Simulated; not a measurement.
# Cost against accuracy in the optics of SnS

Aim: to see which settings the spectrum of SnS depends on, and what each costs.

Calculated with an electronic-structure code; DFT, PBE, plane-wave PAW, default files, scalar-relativistic, independent-particle optical response without local fields.

## (1) The starting structure

The cell holds 4 atoms: 2 Sn and 2 S. Its edges and angles: a = 4.334 Å, b = 3.987 Å, c = 29.651 Å, α = 90.0°, β = 90.0°, γ = 90.0°. It derives from SnS. One layer cut from layered SnS. Vacuum lies along c. The height across the vacuum is the one that the program set for its solve, not the one typed.

## (2) Relaxation

Spectra hang on bond lengths, so the cell is first brought to its minimum.

This step: DFT, PBE, plane-wave PAW, default files, scalar-relativistic, relaxation.

The input, input.yaml:

```yaml
crystal:
  lattice:
    - [4.334, 0.0, 0.0]
    - [0.0, 3.987, 0.0]
    - [0.0, 0.0, 18.92544]
  atoms:
    - { symbol: Sn, position: [0.0, 0.0, 0.57728856] }
    - { symbol: Sn, position: [0.5, 0.5, 0.42271144] }
    - { symbol: S, position: [0.0991, 0.0, 0.44034696] }
    - { symbol: S, position: [0.5991, 0.5, 0.55965304] }
  periodic: [true, true, false]
kpoints:
  mp_grid: { grid: [6, 7, 1] }
scf:
  occupations: { method: fermi_dirac, width: 0.05 }
hamiltonian:
  xc: pbe
  pseudopotentials: { kind: paw }
output:
  forces: true
  stress: true
relax:
  f_tol: 0.02
  max_steps: 50
  cell: {}
```

On the command line:

```
> dft run input.yaml --threads 4 --pin off --max-ram 8192MiB --backend cpu --events-out ev --progress --plain --runs-dir out
```

Numbers of over 12 decimals in the logs are rounded to 6 here.

The program printed:

```text
[...]
F+E_penalty+E_count = -13854.19819016 eV   max|allowed force component| = 5.737e-4 eV/Å   (the final SCF, on the basis selected at the relaxed cell)
  cell:  # Å, volume = 522.4662 Å³
    - [4.333210, 0.0, 0.0]
    - [0.0, 4.066407, 0.0]
    - [0.0, 0.0, 29.650880]
  atoms:
    - { symbol: Sn, position: [0.00788337, 0, 0.367282] }
    - { symbol: Sn, position: [0.507883, 0.500000, 0.270994] }
    - { symbol: S, position: [0.091217, 0, 0.280681] }
    - { symbol: S, position: [0.591217, 0.500000, 0.357595] }
[key lines of the parts left out:]
SCF converged after 6 iterations
Free energy (F): -13854.198190 eV
Fermi energy:    -3.954665 eV
P = ½ c Tr σ = -0.0112 N/m
```

The job ended after 26 s (4 threads of Arm Neoverse V2, shared host; peak memory 0.76 GiB).

With the open boundary the program solves in a cell lengthened to 29.7 Å along the normal; volumes below are of that cell.

Step by step:

| step | energy less that of the first step (eV) | largest force component (eV/Å) | volume (Å³) |
| --- | --- | --- | --- |
| 1 | 0.0000 | 0.1913 | 512.36 |
| 2 | -0.0188 | 0.0851 | 521.30 |
| 3 | -0.0218 | 0.0307 | 523.67 |
| 4 | -0.0225 | 0.0084 | 524.89 |
| 5 | -0.0229 | 0.0053 | 524.86 |
| 6 | -0.0236 | 0.0005 | 522.47 |
| 7* | -0.0240 | 0.0006 | 522.47 |

Relaxation steps marked * repeat the geometry before them on a plane-wave basis chosen anew for their cell, so energy and pressure can jump there.

Forces are held to the 4 operations that the run works with; a distortion that breaks them can't arise in this run.

```
cell as run  before  after  change
      a (Å)   4.334  4.333  -0.0 %
      b (Å)   3.987  4.066  +2.0 %
```

The atoms that moved most (Å, along periodic axes as changes of fractional coordinates times the final cell, across vacuum about the mean position):

```csv
atom,dx,dy,dz,length
Sn2,0.034,0.000,0.035,0.049
Sn1,0.034,0.000,-0.035,0.049
S4,-0.034,0.000,0.011,0.036
S3,-0.034,0.000,-0.011,0.036
```

The relaxation ends with a largest force component of 5.7e-4 eV/Å.

## (3) Spectrum

The spectrum is a sum over vertical transitions between filled and empty bands at the fixed density, so many empty bands are needed.

This step: DFT, PBE, plane-wave PAW, default files, scalar-relativistic, independent-particle optical response without local fields.

The input, input.yaml:

```yaml
crystal:
  lattice:
    - [4.333209989, 0.0, 0.0]
    - [0.0, 4.0664074437, 0.0]
    - [0.0, 0.0, 17.86]
  atoms:
    - { symbol: Sn, position: [0.0078833684, 0.0, 0.5799282411] }
    - { symbol: Sn, position: [0.5078833684, 0.5, 0.4200717589] }
    - { symbol: S, position: [0.0912166316, 0.0, 0.4361547751] }
    - { symbol: S, position: [0.5912166316, 0.5, 0.5638452249] }
kpoints:
  mp_grid: { grid: [6, 7, 1] }
scf:
  occupations: { method: fixed }
hamiltonian:
  xc: pbe
  pseudopotentials: { kind: paw }
output:
  optics:
    e_range: [0, 15]
    de: 0.05
    sigma: 0.15
    nscf_kmesh: { grid: [12, 12, 1] }
    bands: { spectra_wanted_up_to: 15 }
```

The program printed:

```text
[...]
Crystal: 4 atoms, lattice volume = 314.704 Å³
Basis set: ecut = 420 eV, 6141 PW (Γ)
Bands: 24, of which v1, the nominal top of the filled ones, is band 20 counted from 1 (19 counted from 0)
[...]
k-points: 16 of 42 (time reversal used)
[...]
SCF 1 converged in 10 iterations: F = -13854.198187 eV  dr2 = 6.05e-12
[...]
SCF converged after 10 iterations
Free energy (F): -13854.198187 eV
[...]
Fermi energy:    -0.895134 eV
[...]
(head of the table of spectra)
# eps_inf(xx yy zz) = 5.256729 5.265967 3.091285
# eps_inf_bands = all
# eps_inf_summed_bands(xx yy zz) = 5.224602 5.233862 3.059172
# eps_inf_completed(xx yy zz) = 5.256729 5.265967 3.091285
# k_sum = mesh_cells
# eps2_relative_error = 0.0005
# eps_inf_relative_error = 0.0038
# f_sum_n_eff(xx yy zz) = 22.622584 22.631698 22.621754 of n_electrons = 40.000000
# f_sum_n_eff_momentum_only(xx yy zz) = 22.180494 22.206120 22.198196
# n_bands = 88
# n_bands_set_by = photon_energy
# valid_up_to_ev = 20.347193
# evaluated_top_ev = 44.300000
# all_electron_strengths = true
# band_completion = completed
# lanczos_steps = 7
# wanted_up_to_ev = 15.000000
# change_inside_cells = 0.0006 (estimated)
```

Elapsed: 84 s, on 4 threads; peak memory 1.7 GiB; 5.5 min of CPU time.

This step gave:

```
static polarisability along x                         : 6.050 Å
onset (0.5 % absorbance, or the direct gap if higher) : 1.659 eV
strongest absorbance peak                             : 3.268 eV
peak absorbance                                       : 20.77 %
least direct gap on the mesh                          : 1.659 eV
bands summed                                          : 88
spectra valid up to                                   : 20.35 eV
program's estimate of the k-sum error in Im epsilon   : 0.05 %
electrons in the f-sum                                : 22.62
```

The absorbance of the free sheet has structure finer than the step of the table below, so its rows give means over 0.5 eV, whole bins alone (the curve runs from 0 to 15 eV). Peaks (eV: height): E ∥ x 2.50: 19.0, 3.25: 20.7, 6.80: 10.9, 8.30: 9.06; E ∥ y 2.50: 19.5, 3.30: 20.0, 6.75: 11.1, 8.20: 9.37.

The absorbance of the free sheet by photon energy; means over each step:

```csv
photon energy (eV),E ∥ x (%),E ∥ y (%)
1.0,3.8e-5,0
1.5,1.02,0.200
2.0,4.73,4.65
2.5,14.9,15.5
3.0,13.6,14.2
3.5,17.8,17.7
4.0,13.7,14.5
4.5,11.0,12.2
5.0,10.3,10.6
5.5,8.45,8.82
6.0,7.50,8.75
6.5,9.24,10.5
7.0,8.48,8.00
7.5,5.50,4.67
8.0,6.04,7.24
8.5,7.38,7.58
9.0,6.80,6.64
9.5,7.06,5.89
10.0,6.03,4.54
10.5,5.55,4.28
11.0,4.66,4.05
11.5,4.35,3.57
12.0,2.86,3.03
12.5,2.74,2.80
13.0,2.47,2.30
13.5,2.40,2.27
14.0,2.04,2.00
14.5,1.77,1.88
```

## (4) Open boundary along the normal

A sheet's results per area should not hang on the cell's height; this step tests that.

Edit input.yaml of step 3 so:

```diff
@@ -10,2 +10,3 @@
     - { symbol: S, position: [0.5912166316, 0.5, 0.5638452249] }
+  periodic: [true, true, false]
 kpoints:
```

The program printed:

```text
[...]
Crystal: 4 atoms, lattice volume = 519.985 Å³
Basis set: ecut = 420 eV, 10137 PW (Γ)
Bands: 24, of which v1, the nominal top of the filled ones, is band 20 counted from 1 (19 counted from 0)
[...]
k-points: 16 of 42 (time reversal used)
[...]
SCF 1 converged in 10 iterations: F = -13854.198216 eV  dr2 = 3.71e-12
[...]
SCF converged after 10 iterations
Free energy (F): -13854.198216 eV
[...]
Fermi energy:    -4.772836 eV
[...]
(head of the table of spectra)
# eps_inf(xx yy zz) = 3.576260 3.581803 2.265501
# eps_inf_bands = all
# eps_inf_summed_bands(xx yy zz) = 3.557729 3.563288 2.246949
# eps_inf_completed(xx yy zz) = 3.576260 3.581803 2.265501
# k_sum = mesh_cells
# eps2_relative_error = 0.0005
# eps_inf_relative_error = 0.0041
# f_sum_n_eff(xx yy zz) = 23.017499 23.035057 22.999257 of n_electrons = 40.000000
# f_sum_n_eff_momentum_only(xx yy zz) = 22.341698 22.359851 22.381470
# n_bands = 116
# n_bands_set_by = photon_energy
# valid_up_to_ev = 21.281375
# evaluated_top_ev = 45.650000
# all_electron_strengths = true
# band_completion = completed
# lanczos_steps = 5
# wanted_up_to_ev = 15.000000
# change_inside_cells = 0.0003 (estimated)
```

Elapsed: 3.5 min, on 4 threads; peak memory 2.7 GiB; 14 min of CPU time.

This step gave:

```
bands summed           : 116
spectra valid up to    : 21.28 eV
electrons in the f-sum : 23.02
```

The absorbance of the free sheet, E ∥ x has structure finer than the step of the table below, so its rows give means over 0.5 eV, whole bins alone (the curve runs from 0 to 15 eV). Peaks (eV: height): base run 2.50: 19.0, 3.25: 20.7, 6.80: 10.9, 8.30: 9.06; open boundary along the normal 2.50: 19.0, 3.25: 20.7, 6.60: 11.1, 8.35: 8.55.

The runs together, line E ∥ x. Table of absorbance of the free sheet, E ∥ x by photon energy; means over each step:

```csv
photon energy (eV),base run (%),open boundary along the normal (%)
1.0,3.8e-5,3.8e-5
1.5,1.02,1.02
2.0,4.73,4.73
2.5,14.9,14.9
3.0,13.6,13.6
3.5,17.8,17.8
4.0,13.7,13.7
4.5,11.0,11.0
5.0,10.3,10.3
5.5,8.45,8.34
6.0,7.50,7.34
6.5,9.24,9.96
7.0,8.48,7.98
7.5,5.50,5.05
8.0,6.04,6.72
8.5,7.38,7.36
9.0,6.80,6.66
9.5,7.06,6.98
10.0,6.03,6.13
10.5,5.55,5.39
11.0,4.66,4.75
11.5,4.35,4.39
12.0,2.86,2.89
12.5,2.74,2.72
13.0,2.47,2.44
13.5,2.40,2.31
14.0,2.04,2.15
14.5,1.77,1.83
```

The static polarisability stays at 6.05 Å, the least direct gap stays at 1.66 eV, the onset stays at 1.66 eV and the strongest peak stays at 3.27 eV, at 2.5 times the base run's time.

## (5) Outcome

- static polarisability along x: 6.05 Å
- onset (0.5 % absorbance, or the direct gap if higher): 1.66 eV
- strongest absorbance peak: 3.27 eV
- peak absorbance: 20.8 %

In words: The static polarisability changes by under 1 % in “open boundary along the normal”. Lines 0.15 eV wide carry a tail of absorption under the direct gap, past the threshold already at 1.51 eV. Excitons and phonon-assisted transitions are missing, and so are local fields; PBE gaps are as a rule too small, which pulls the onset down and the polarisability up. In the base run ε includes the program's bounded estimate of what the bands above those summed add. Spin-orbit coupling is left out although heavy atoms are present. In the base run the cell is 17.9 Å high, and the in-plane polarisability is (ε − 1) times that height over 4π; a run in another cell uses its own height.

[Logs are printed without paths, hosts, clocks, repeated set-up lines and the standing remarks that a program may print on its own settings, such as how far it seeks lower states.]

[Hosts, paths, dates, database ids (printed as entryN), source tags and the programs' standing remarks are cut or masked in the printed files.]
